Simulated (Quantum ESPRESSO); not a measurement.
# Angle-resolved view of the (110) face of bcc Cs (4-atom slab), part 2 of 5

Wanted: the bands by layer, the work function or ionisation potential, and valence spectra of the (110) face of bcc Cs (4-atom slab). Spin–orbit coupling is left out of the bands unless a step names it.

Quantum ESPRESSO 7.5; DFT, PBEsol, plane waves, ultrasoft GBRV pseudopotentials, scalar-relativistic.

So far: Starting point; Relaxation.

**3. Self-consistent run**

The self-consistent run comes first.

scf.in

```
&control
  calculation = 'scf'
  prefix = 'pes'
  outdir = './tmp'
  pseudo_dir = './pp'
  tprnfor = .true.
/
&system
  ibrav = 0
  nat = 4
  ntyp = 1
  ecutwfc = 40.0
  ecutrho = 200.0
  occupations = 'smearing'
  nbnd = 40
  smearing = 'fd'
  degauss = 0.00367
/
&electrons
  conv_thr = 2.4e-08
  mixing_beta = 0.3
  electron_maxstep = 120
  mixing_mode = 'local-TF'
/
ATOMIC_SPECIES
Cs 132.9055 cs_pbesol_v1.uspp.F.UPF
CELL_PARAMETERS angstrom
 5.254176160 0.000000000 0.000000000
 -7.005566460 4.953684570 0.000000000
 0.000000000 0.000000000 25.870050210
ATOMIC_POSITIONS crystal
Cs 0.000000000 0.000000000 0.748744220
Cs -0.000000200 0.500000000 0.582914740
Cs 0.000000000 0.000000000 0.417085280
Cs -0.000000200 0.500000000 0.251255800
K_POINTS automatic
12 12 1 0 0 0
```

On the command line:

```console
$ OMP_NUM_THREADS=1 mpirun -n 4 pw.x -nk 4 -in scf.in > scf.out
```

What it wrote:

```text
[banner, memory and clock lines left out]
Program PWSCF v.7.5 starts

          URL

     Message from routine setup:
     using ibrav=0 with symmetry is DISCOURAGED, use correct ibrav instead

     G-vector sticks info

     bravais-lattice index     =            0
     lattice parameter (alat)  =       9.9290  a.u.
     unit-cell volume          =    4543.8800 (a.u.)^3
     number of atoms/cell      =            4
     number of atomic types    =            1
     number of electrons       =        36.00
     number of Kohn-Sham states=           40
     kinetic-energy cutoff     =      40.0000  Ry
     charge density cutoff     =     200.0000  Ry
     scf convergence threshold =      2.4E-08
     mixing beta               =       0.3000
     number of iterations used =            8  local-TF  mixing
     Exchange-correlation= SLA  PW   PSX  PSC
                           (   1   4  10   8   0   0   0)

     celldm(1)=   9.928954  celldm(2)=   0.000000  celldm(3)=   0.000000
     celldm(4)=   0.000000  celldm(5)=   0.000000  celldm(6)=   0.000000

     crystal axes: (cart. coord. in units of alat)
               a(1) = (   1.000000   0.000000   0.000000 )
               a(2) = (  -1.333333   0.942809   0.000000 )
               a(3) = (   0.000000   0.000000   4.923712 )

     reciprocal axes: (cart. coord. in units 2 pi/alat)
               b(1) = (  1.000000  1.414213 -0.000000 )
               b(2) = (  0.000000  1.060660  0.000000 )
               b(3) = (  0.000000 -0.000000  0.203099 )

     PseudoPot. # 1 for Cs read from file:
     ./pp/cs_pbesol_v1.uspp.F.UPF
     Pseudo is Ultrasoft + core correction, Zval =  9.0
     Generated by new atomic code, or converted to UPF format
     Using radial grid of  905 points,  6 beta functions with:
                l(1) =   0
                l(2) =   0
                l(3) =   1
                l(4) =   1
                l(5) =   2
                l(6) =   2
     Q(r) pseudized with  6 coefficients,  rinner =    1.500   1.500   1.500
                                                       1.500   1.500

     atomic species   valence    mass     pseudopotential
     Cs                9.00   132.90550     Cs( 1.00)

      4 Sym. Ops., with inversion, found ( 2 have fractional translation)

   Cartesian axes

     site n.     atom                  positions (alat units)
         1        Cs     tau(   1) = (   0.0000000   0.0000000   3.6866009  )
         2        Cs     tau(   2) = (  -0.6666667   0.4714045   2.8701043  )
         3        Cs     tau(   3) = (   0.0000000   0.0000000   2.0536078  )
         4        Cs     tau(   4) = (  -0.6666667   0.4714045   1.2371112  )

     number of k points=    74  Fermi-Dirac smearing, width (Ry)=  0.0037
                       cart. coord. in units 2pi/alat
        k(    1) = (   0.0000000   0.0000000   0.0000000), wk =   0.0138889
        k(    2) = (   0.0000000   0.0883884   0.0000000), wk =   0.0277778
        k(    3) = (   0.0000000   0.1767767   0.0000000), wk =   0.0277778
        k(    4) = (   0.0000000   0.2651651   0.0000000), wk =   0.0277778
        k(    5) = (   0.0000000   0.3535534   0.0000000), wk =   0.0277778
        k(    6) = (   0.0000000   0.4419418   0.0000000), wk =   0.0277778
        k(    7) = (   0.0000000  -0.5303301   0.0000000), wk =   0.0138889
        k(    8) = (   0.0833333   0.1178511   0.0000000), wk =   0.0277778
        k(    9) = (   0.0833333   0.2062395   0.0000000), wk =   0.0277778
        k(   10) = (   0.0833333   0.2946278   0.0000000), wk =   0.0277778
        k(   11) = (   0.0833333   0.3830162   0.0000000), wk =   0.0277778
        k(   12) = (   0.0833333   0.4714045   0.0000000), wk =   0.0277778
        k(   13) = (   0.0833333   0.5597929   0.0000000), wk =   0.0277778
        k(   14) = (   0.0833333  -0.4124790   0.0000000), wk =   0.0277778
        k(   15) = (   0.0833333  -0.3240907   0.0000000), wk =   0.0277778
        k(   16) = (   0.0833333  -0.2357023   0.0000000), wk =   0.0277778
[...]
k(   67) = (   0.4166667   0.5008672   0.0000000), wk =   0.0277778
        k(   68) = (  -0.5000000  -0.7071066   0.0000000), wk =   0.0138889
        k(   69) = (  -0.5000000  -0.6187183   0.0000000), wk =   0.0277778
        k(   70) = (  -0.5000000  -0.5303299   0.0000000), wk =   0.0277778
        k(   71) = (  -0.5000000  -0.4419416   0.0000000), wk =   0.0277778
        k(   72) = (  -0.5000000  -0.3535532   0.0000000), wk =   0.0277778
        k(   73) = (  -0.5000000  -0.2651649   0.0000000), wk =   0.0277778
        k(   74) = (  -0.5000000  -1.2374367   0.0000000), wk =   0.0138889

     Dense  grid:   217213 G-vectors     FFT dimensions: (  45,  80, 225)

     Smooth grid:   155099 G-vectors     FFT dimensions: (  40,  72, 200)

     Initial potential from superposition of free atoms

     starting charge      35.8490, renormalised to      36.0000

     negative rho (up, down):  4.808E-04 0.000E+00
     Starting wfcs are   52 randomized atomic wfcs

     per-process dynamical memory:   376.8 Mb

     Self-consistent Calculation

     iteration #  1     ecut=    40.00 Ry     beta= 0.30
     Davidson diagonalization with overlap
     ethr =  1.00E-02,  avg # of iterations =  2.9

     Threshold (ethr) on eigenvalues was too large:
     Diagonalizing with lowered threshold

     Davidson diagonalization with overlap
     ethr =  2.07E-04,  avg # of iterations =  6.6

     negative rho (up, down):  6.297E-06 0.000E+00

     total energy              =    -251.56654686 Ry
     estimated scf accuracy    <       0.07471939 Ry

     iteration #  2     ecut=    40.00 Ry     beta= 0.30
     Davidson diagonalization with overlap
     ethr =  2.08E-04,  avg # of iterations =  1.3

     total energy              =    -251.55535929 Ry
     estimated scf accuracy    <       0.05539167 Ry

     iteration #  3     ecut=    40.00 Ry     beta= 0.30
     Davidson diagonalization with overlap
     ethr =  1.54E-04,  avg # of iterations =  5.3

     total energy              =    -251.56044461 Ry
     estimated scf accuracy    <       0.00179055 Ry

     iteration #  4     ecut=    40.00 Ry     beta= 0.30
     Davidson diagonalization with overlap
     ethr =  4.97E-06,  avg # of iterations =  9.7

     total energy              =    -251.56044577 Ry
     estimated scf accuracy    <       0.00267488 Ry

     iteration #  5     ecut=    40.00 Ry     beta= 0.30
     Davidson diagonalization with overlap
     ethr =  4.97E-06,  avg # of iterations =  3.2

     total energy              =    -251.56063598 Ry
[...]
Davidson diagonalization with overlap
     ethr =  1.73E-07,  avg # of iterations =  3.1

     negative rho (up, down):  6.206E-06 0.000E+00

     total energy              =    -251.56070904 Ry
     estimated scf accuracy    <       0.00001693 Ry

     iteration #  9     ecut=    40.00 Ry     beta= 0.30
     Davidson diagonalization with overlap
     ethr =  4.70E-08,  avg # of iterations =  5.7

     negative rho (up, down):  5.016E-07 0.000E+00

     total energy              =    -251.56071410 Ry
     estimated scf accuracy    <       0.00000056 Ry

     iteration # 10     ecut=    40.00 Ry     beta= 0.30
     Davidson diagonalization with overlap
     ethr =  1.57E-09,  avg # of iterations =  4.8

     negative rho (up, down):  2.154E-06 0.000E+00

     total energy              =    -251.56071435 Ry
     estimated scf accuracy    <       0.00000111 Ry

     iteration # 11     ecut=    40.00 Ry     beta= 0.30
     Davidson diagonalization with overlap
     ethr =  1.57E-09,  avg # of iterations =  2.6

     negative rho (up, down):  1.812E-06 0.000E+00

     End of self-consistent calculation

          k = 0.0000 0.0000 0.0000 ( 19317 PWs)   bands (ev):

   -23.1605 -23.1605 -22.9482 -22.9444  -9.9704  -9.9688  -9.8810  -9.8809
    -9.8627  -9.8627  -9.7645  -9.6980  -9.6898  -9.6729  -9.6602  -9.6600
    -0.7321  -0.4306   0.0534   0.5983   1.5853   1.8155   2.1648   2.5539
     2.6733   2.7391   2.9397   3.0744   3.2550   3.3944   3.5057   3.8317
     3.9901   4.0755   4.1179   4.1576   4.2461   4.2664   4.3549   4.4200

          k = 0.0000 0.0884 0.0000 ( 19343 PWs)   bands (ev):

   -23.1603 -23.1603 -22.9479 -22.9442  -9.9692  -9.9678  -9.8855  -9.8853
    -9.8662  -9.8662  -9.7631  -9.7045  -9.6872  -9.6771  -9.6641  -9.6634
    -0.6732  -0.3737   0.1090   0.6558   1.6031   1.8374   2.1732   2.5203
     2.6369   2.7362   2.8983   3.0563   3.2122   3.4232   3.4618   3.8506
     3.9134   4.0092   4.0184   4.0748   4.2002   4.3431   4.4075   4.4676

          k = 0.0000 0.1768 0.0000 ( 19364 PWs)   bands (ev):

   -23.1596 -23.1596 -22.9470 -22.9437  -9.9660  -9.9653  -9.9028  -9.9024
    -9.8708  -9.8707  -9.7600  -9.7196  -9.6934  -9.6860  -9.6713  -9.6667
    -0.5014  -0.2085   0.2688   0.8192   1.6501   1.8963   2.1992   2.3968
     2.5119   2.7039   2.7740   3.0192   3.0479   3.3311   3.5367   3.8830
     3.8901   3.9798   4.0113   4.0631   4.1175   4.3369   4.4000   4.5385

          k = 0.0000 0.2652 0.0000 ( 19379 PWs)   bands (ev):

   -23.1586 -23.1586 -22.9458 -22.9430  -9.9620  -9.9618  -9.9296  -9.9291
[...]
k = 0.0000 0.3536 0.0000 ( 19370 PWs)   bands (ev):

[...]
k = 0.0000 0.4419 0.0000 ( 19355 PWs)   bands (ev):

[...]
k = 0.0000-0.5303 0.0000 ( 19340 PWs)   bands (ev):

[...]
k = 0.0833 0.1179 0.0000 ( 19377 PWs)   bands (ev):

[...]
k = 0.0833 0.2062 0.0000 ( 19392 PWs)   bands (ev):

[...]
k = 0.0833 0.2946 0.0000 ( 19397 PWs)   bands (ev):

[...]
k = 0.0833 0.3830 0.0000 ( 19383 PWs)   bands (ev):

[...]
k = 0.0833 0.4714 0.0000 ( 19373 PWs)   bands (ev):

[...]
k = 0.0833 0.5598 0.0000 ( 19384 PWs)   bands (ev):

[...]
k = 0.0833-0.4125 0.0000 ( 19380 PWs)   bands (ev):

[...]
k = 0.0833-0.3241 0.0000 ( 19425 PWs)   bands (ev):

[...]
k = 0.0833-0.2357 0.0000 ( 19403 PWs)   bands (ev):

[...]
k = 0.0833-0.1473 0.0000 ( 19400 PWs)   bands (ev):

[...]
k = 0.0833-0.0589 0.0000 ( 19359 PWs)   bands (ev):

[...]
k = 0.0833 0.0295 0.0000 ( 19343 PWs)   bands (ev):

[...]
k = 0.1667 0.2357 0.0000 ( 19391 PWs)   bands (ev):

[...]
k = 0.1667 0.3241 0.0000 ( 19393 PWs)   bands (ev):

[...]
k = 0.1667 0.4125 0.0000 ( 19411 PWs)   bands (ev):

[...]
k = 0.1667-0.2946 0.0000 ( 19436 PWs)   bands (ev):

[...]
k = 0.1667-0.2062 0.0000 ( 19427 PWs)   bands (ev):

[...]
k = 0.1667-0.1179 0.0000 ( 19416 PWs)   bands (ev):

[...]
k = 0.1667-0.0295 0.0000 ( 19400 PWs)   bands (ev):

[...]
k = 0.2500-0.1768 0.0000 ( 19438 PWs)   bands (ev):

[...]
k = 0.2500-0.0884 0.0000 ( 19427 PWs)   bands (ev):

[...]
k = 0.2500-0.0000 0.0000 ( 19403 PWs)   bands (ev):

[...]
k = 0.3333-0.0589 0.0000 ( 19436 PWs)   bands (ev):

[...]
k = 0.4167 0.9428 0.0000 ( 19455 PWs)   bands (ev):

[...]
k = 0.4167 1.0312 0.0000 ( 19424 PWs)   bands (ev):

[...]
k = 0.4167 0.0589 0.0000 ( 19380 PWs)   bands (ev):

[...]
k = 0.4167 0.1473 0.0000 ( 19355 PWs)   bands (ev):

[...]
k = 0.4167 0.2357 0.0000 ( 19373 PWs)   bands (ev):

[...]
k = 0.4167 0.3241 0.0000 ( 19396 PWs)   bands (ev):

[...]
k = 0.4167 0.4125 0.0000 ( 19431 PWs)   bands (ev):

[...]
k = 0.4167 0.5009 0.0000 ( 19439 PWs)   bands (ev):

[...]
k =-0.5000-0.7071 0.0000 ( 19512 PWs)   bands (ev):

[...]
k =-0.5000-0.6187 0.0000 ( 19487 PWs)   bands (ev):

[...]
k =-0.5000-0.5303 0.0000 ( 19474 PWs)   bands (ev):

[...]
k =-0.5000-0.4419 0.0000 ( 19431 PWs)   bands (ev):

[...]
k =-0.5000-0.3536 0.0000 ( 19382 PWs)   bands (ev):

[...]
k =-0.5000-0.2652 0.0000 ( 19384 PWs)   bands (ev):

[...]
0.8361   0.9392   1.0848   1.1132   1.7385   1.8133   1.9228   1.9470
     2.1872   2.2373   2.4750   2.5165   2.9308   2.9480   3.6887   3.7759
     4.0268   4.1381   4.2628   4.3068   4.4564   4.4730   4.6905   4.6906

          k =-0.5000-1.2374 0.0000 ( 19340 PWs)   bands (ev):

   -23.1567 -23.1567 -22.9425 -22.9425  -9.9835  -9.9835  -9.9549  -9.9549
    -9.8759  -9.8758  -9.7896  -9.7896  -9.7127  -9.7127  -9.6713  -9.6713
     0.8977   0.8977   1.0061   1.0061   1.7789   1.7789   1.9379   1.9379
     2.1970   2.1970   2.4703   2.4703   2.9305   2.9306   4.0063   4.0063
     4.0536   4.0536   4.3008   4.3008   4.4324   4.4324   4.6974   4.6974

     the Fermi energy is     0.8764 ev

!    total energy              =    -251.56071449 Ry
     estimated scf accuracy    <       0.00000001 Ry
     smearing contrib. (-TS)   =      -0.00319137 Ry
     internal energy E=F+TS    =    -251.55752312 Ry

     The total energy is F=E-TS. E is the sum of the following terms:
     one-electron contribution =    -246.73338960 Ry
     hartree contribution      =     126.68950268 Ry
     xc contribution           =    -119.77450525 Ry
     ewald contribution        =     -11.73913096 Ry

     convergence has been achieved in  11 iterations

     negative rho (up, down):  1.812E-06 0.000E+00

     Forces acting on atoms (cartesian axes, Ry/au):

     atom    1 type  1   force =     0.00000000    0.00000000   -0.00045967
     atom    2 type  1   force =     0.00000000    0.00000000    0.00018820
     atom    3 type  1   force =     0.00000000    0.00000000   -0.00018820
     atom    4 type  1   force =     0.00000000    0.00000000    0.00045967

     Total force =     0.000702     Total SCF correction =     0.000044

     XML data file, charge density, pseudopotentials, collected wavefunctions

                                        0.00s GPU  (    1148 calls)
```

It took 9.7 min on 4 MPI ranks of Arm Neoverse V1, shared host.

Numbers from this step:

```yaml
free_energy: -3422.6579 eV
fermi_energy: 0.8764 eV
```

**4. Planar potential and vacuum level**

pp.x writes the bare plus Hartree potential and average.x takes its planar mean, whose flat part in the vacuum is the vacuum level.

pp.in

```
&inputpp
  prefix = 'pes'
  outdir = './tmp'
  filplot = 'v.dat'
  plot_num = 11
/
```

average.in

```
1
v.dat
1.0
400
3
3.779
```

On the command line:

```console
$ OMP_NUM_THREADS=1 pp.x -in pp.in > pp.out
$ OMP_NUM_THREADS=1 average.x < average.in > average.out
```

What it wrote:

```text
[banner, memory and clock lines left out]
Program POST-PROC v.7.5 starts

          URL

     ./tmp/pes.save/

     IMPORTANT: XC functional enforced from input :
     Exchange-correlation= PBESOL
                           (   1   4  10   8   0   0   0)
     Any further DFT definition will be discarded
     Please, verify this is what you really want

     G-vector sticks info

     negative rho (up, down):  1.812E-06 0.000E+00

     Calling punch_plot, plot_num =  11
     Writing data to file  v.dat
     Message from routine chdens:
     namelist plot not found or invalid, exiting
```

Wall time 3.2 s (1 MPI rank).

This step gave:

```
work function, upper face : 2.103 eV
work function, lower face : 2.103 eV
```

From the Fermi level. The planar mean, electrostatic potential by z:

z (Å), planar mean, electrostatic potential (eV) and a bar from the least value:
```
      0.0        2.1 ##############################
      0.5        2.1 ##############################
      1.0        2.1 ##############################
      1.5        2.1 ##############################
      2.0        2.1 ##############################
      2.5        2.1 ##############################
      3.0        2.0 ##############################
      3.5        2.0 ##############################
      4.0        1.8 #############################
      4.5        1.5 #############################
      5.0        0.9 ###########################
      5.5       -0.7 ########################
      6.0       -6.6 ##########
      6.5      -11.2 
      7.0       -6.5 ###########
      7.5       -0.3 ########################
      8.0        1.3 ############################
      8.5        1.8 #############################
      9.0        1.7 #############################
      9.5        0.9 ###########################
     10.0       -2.3 ####################
     10.5       -9.3 ####
     11.0      -10.2 ##
     11.5       -3.3 ##################
     12.0        0.6 ###########################
     12.5        1.6 #############################
     13.0        1.8 #############################
     13.5        1.5 #############################
     14.0        0.1 ##########################
     14.5       -5.2 #############
     15.0      -11.0 #
     15.5       -7.6 ########
     16.0       -1.0 #######################
     16.5        1.2 ############################
     17.0        1.8 #############################
     17.5        1.8 #############################
     18.0        1.1 ############################
     18.5       -1.4 ######################
     19.0       -8.4 ######
     19.5      -10.9 #
     20.0       -4.7 ###############
     20.5        0.0 #########################
     21.0        1.1 ############################
     21.5        1.6 #############################
     22.0        1.9 #############################
     22.5        2.0 ##############################
     23.0        2.0 ##############################
     23.5        2.1 ##############################
     24.0        2.1 ##############################
     24.5        2.1 ##############################
     25.0        2.1 ##############################
     25.5        2.1 ##############################
```

(Part 2 of 5 ends here.)

[Logs are printed without paths, hosts, clocks, repeated set-up lines and the standing remarks that a program may print on its own settings, such as how far it seeks lower states.]

[Hosts, paths, dates, database ids (printed as entryN), source tags and the programs' standing remarks are cut or masked in the printed files.]

[Maps of the electrostatic potential energy from the unnamed code leave out the sawtooth potential of an applied field or a dipole correction, so their vacuum need not be flat; work functions include it.]
